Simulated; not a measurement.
# Angle-resolved view of monolayer VO2F, part 3 of 3

How far below the vacuum do the levels of monolayer VO2F lie, and where along the normal do they sit?

DFT, r2SCAN+U, plane-wave PAW, default files, scalar-relativistic (the session's first sound run).

So far, ionisation potential, upper face (eV): step 3 (relaxation) 9.35; step 4 (bands by layer) 9.35.

**6. With LDA (continued)**

A(k,E), total, spin up over k along the path and E. Zero: valence-band maximum.

Ten even steps from '_' (0.02 eV⁻¹) to '@' (4.67 eV⁻¹), each cell a mean:
```
==++++==++==..____________________..==++------------::::--==
**==::--..____________________________..------========++****
__..----::--------------==++++++++++++++--::________________
::--========--------------::..........::--++**++====----::::
==--::______________________________________..::::----======
____________________________________________________________
____________________________________________________________
____________________________________________________________
____________________________________________________________
________________________________..::--------::::..__________
______________________::--------::..______......::----..____
======--------==++**++==--------::::--------++**++++++**++++
@@@@@@##********==================--....----::......::==%%@@
____..====--------::......______..--**++..__________::--..__
..::--====**##++++****************==..::------------::__....
****++****++++******++--..........::--====----::::--++******
####++--::....::----++####++++++++++****####%%@@@@@@%%%%%%%%
--====++******++====++++**%%@@@@%%%%%%##########****++==----
____________________________________________________________
____________________________________________________________
____________________________________________________________
____________________________________________________________
```
Columns: k along the path (Å⁻¹) from 0 to 3.51; rows upwards: E (eV) from -6.35 to 4.96.

Peaks of A(k,E) at the labelled points: for each region the eleven nearest the zero at most, each over 6 % of that point's highest, and the highest may be left out; weight and spread sum the levels within three half widths or 0.3 eV, so near peaks share levels. Peaks of the spectral function, the first 40 of 140 rows:

| point | weight on | E (eV) | A (1/eV) | weight near the peak | rms spread of levels (eV) |
| --- | --- | --- | --- | --- | --- |
| X | total | -3.85 | 10.07 | 6 | 0.103 |
| X | total | -3.65 | 16.42 | 6 | 0.103 |
| X | total | -2.97 | 10.45 | 4 | 0.069 |
| X | total | -2.85 | 10.39 | 4 | 0.069 |
| X | total | -1.33 | 17.66 | 6 | 0.074 |
| X | total | -0.95 | 8.805 | 2 | 0 |
| X | total | 2.69 | 8.577 | 4 | 0.141 |
| X | total | 2.97 | 8.572 | 4 | 0.141 |
| X | total | 4.37 | 15.3 | 4 | 0.018 |
| X | total | 4.85 | 8.372 | 2 | 0 |
| X | top | -3.85 | 0.788 | 0.346 | 0.111 |
| X | top | -3.65 | 0.722 | 0.346 | 0.111 |
| X | top | -2.85 | 0.238 | 0.061 | 0.037 |
| X | top | -1.33 | 0.212 | 0.056 | 0.033 |
| X | top | 2.97 | 0.059 | 0.023 | 0.137 |
| X | top | 4.35 | 0.154 | 0.039 | 0.01 |
| X | top | 4.85 | 0.065 | 0.015 | 0 |
| X | middle | -3.85 | 1.951 | 1.12 | 0.105 |
| X | middle | -3.65 | 3.057 | 1.12 | 0.105 |
| X | middle | -2.97 | 4.577 | 1.396 | 0.06 |
| X | middle | -1.47 | 5.797 | 2.474 | 0.077 |
| X | middle | -1.35 | 6.232 | 2.474 | 0.077 |
| X | middle | -0.97 | 1.705 | 0.345 | 0 |
| X | middle | 2.69 | 4.666 | 2.115 | 0.141 |
| X | middle | 2.97 | 4.392 | 2.115 | 0.141 |
| X | middle | 4.37 | 8.316 | 2.168 | 0.018 |
| X | middle | 4.85 | 4.655 | 1.114 | 0 |
| X | bottom | -3.85 | 0.25 | 0.133 | 0.11 |
| X | bottom | -3.63 | 0.335 | 0.133 | 0.11 |
| X | bottom | -2.97 | 0.149 | 0.043 | 0.059 |
| X | bottom | -1.33 | 1.066 | 0.291 | 0.055 |
| X | bottom | -0.95 | 0.914 | 0.219 | 0 |
| X | bottom | 2.69 | 0.328 | 0.1 | 0.11 |
| X | bottom | 2.95 | 0.101 | 0.1 | 0.11 |
| X | bottom | 4.35 | 0.478 | 0.126 | 0.018 |
| X | bottom | 4.85 | 0.113 | 0.025 | 0 |
| Γ | total | -3.95 | 9.96 | 4 | 0.076 |
| Γ | total | -3.81 | 10.01 | 4 | 0.076 |
| Γ | total | -3.21 | 9.114 | 4 | 0.115 |
| Γ | total | -2.97 | 9.19 | 4 | 0.115 |

From the valence-band maximum. Planar mean, electrostatic potential against z:

| z (Å) | planar mean, electrostatic potential (eV) |
| --- | --- |
| 0.0 | 8.53 |
| 0.5 | 8.16 |
| 1.0 | 7.89 |
| 1.5 | 7.89 |
| 2.0 | 7.89 |
| 2.5 | 7.89 |
| 3.0 | 7.89 |
| 3.5 | 7.89 |
| 4.0 | 7.89 |
| 4.5 | 7.88 |
| 5.0 | 7.88 |
| 5.5 | 7.87 |
| 6.0 | 7.81 |
| 6.5 | 7.41 |
| 7.0 | 4.38 |
| 7.5 | -2.57 |
| 8.0 | -7.89 |
| 8.5 | -6.09 |
| 9.0 | 2.01 |
| 9.5 | 4.12 |
| 10.0 | 3.58 |
| 10.5 | 7.51 |
| 11.0 | 9.04 |
| 11.5 | 9.17 |
| 12.0 | 9.19 |
| 12.5 | 9.19 |
| 13.0 | 9.19 |
| 13.5 | 9.19 |
| 14.0 | 9.19 |
| 14.5 | 9.19 |
| 15.0 | 9.19 |
| 15.5 | 9.19 |
| 16.0 | 9.19 |
| 16.5 | 9.19 |
| 17.0 | 8.87 |

Levels are drawn here with a half width of 0.08 eV, so heights of A(k,E) don't compare between steps with other widths.

The two runs compared:

| quantity | this run | base run | difference |
| --- | --- | --- | --- |
| ionisation potential, upper face (eV) | 9.1942 | 9.3485 | -0.154 |
| upper vacuum level less the lowest empty level (Kohn–Sham affinity) (eV) | 6.5156 | 6.3659 | 0.150 |
| gap on the k-mesh (eV) | 2.6786 | 2.9825 | -0.304 |

The two runs differ clearly in the gap on the k-mesh: 2.68 eV against 2.98 eV.

The starting moments have collapsed: the run ends non-magnetic.

**7. What came out**

```yaml
ionisation_potential: 9.35 eV (upper face; lower face 7.95 eV)
electron_affinity_kohn_sham: 6.37 eV (slab's lowest empty level against the upper vacuum)
```

In words: The valence top of monolayer VO2F lies 9.35 eV (upper face; lower face 7.95 eV) below the vacuum and the lowest empty level 6.37 eV below the vacuum of the upper face. The gap on the path is indirect, from a point between Y and S to X. The scalar-relativistic gap is 0.26 eV wider than in the crystal as given, the usual direction, since the bands that disperse along the stacking narrow in few sheets; relaxation of the sheet may add to it. At 21.2 eV the valence spectrum has its highest listed peaks within 10.8 eV at 0.3 eV (O 2p), 1.3 eV (O 2p) and 4.0 eV (F 2p). At 1486.7 eV the valence spectrum has its highest listed peaks within 13 eV at 1.3 eV (mixed, O 2p leading) and 4.0 eV (F 2p), and the deeper F 2s line at 22.6 eV is higher still. The shell named is the one with most of the intensity, cross sections included, not always the one with most states there. In the main run, from 1486.7 eV towards hard X-rays the O 2s share grows by 11 points, as its cross section falls more slowly with photon energy than those of the shells it gains on. With LDA, the ionisation potential moves from 9.35 to 9.19 eV. The structure comes from a computed Materials Project entry, not from a measurement. The affinity uses the Kohn–Sham gap, which is too small, so the true affinity is lower and the true ionisation potential usually higher.

Measured cost of this study's runs, whether or not they are used above (VO2F), all on 2 threads of Intel Xeon 6975P-C (Granite Rapids), shared host:

| run | level | atoms | k-mesh | cutoff | dense mesh | wall time |
| --- | --- | --- | --- | --- | --- | --- |
| SCF, fields at the nuclei and DOS | r2SCAN+U, spin-polarised | 4 | 10×10×8 | 500 eV | 14×14×10 | 2.7 min |
| cell relaxation | r2SCAN+U+D3(BJ), spin-polarised | 4 | 8×6×1 | 500 eV | – | 2.9 min |
| SCF, states at listed k-points, fields at the nuclei and DOS | r2SCAN+U, spin-polarised | 4 | 8×6×1 | 500 eV | – | 49 s |
| SCF and core-level binding energies (stopped at its time limit) | r2SCAN+U, spin-polarised | 16 | 4×4×1 | 500 eV | – | 24 min |
| SCF and states at listed k-points | LDA+U, spin-polarised | 4 | 8×6×1 | 420 eV | – | 18 s |

[Logs are printed without paths, hosts, clocks, repeated set-up lines and the standing remarks that a program may print on its own settings, such as how far it seeks lower states.]

[Hosts, paths, dates, database ids (printed as entryN), source tags and the programs' standing remarks are cut or masked in the printed files.]

[Maps of the electrostatic potential energy from the program leave out the sawtooth potential of an applied field or a dipole correction, so their vacuum need not be flat; work functions include it.]
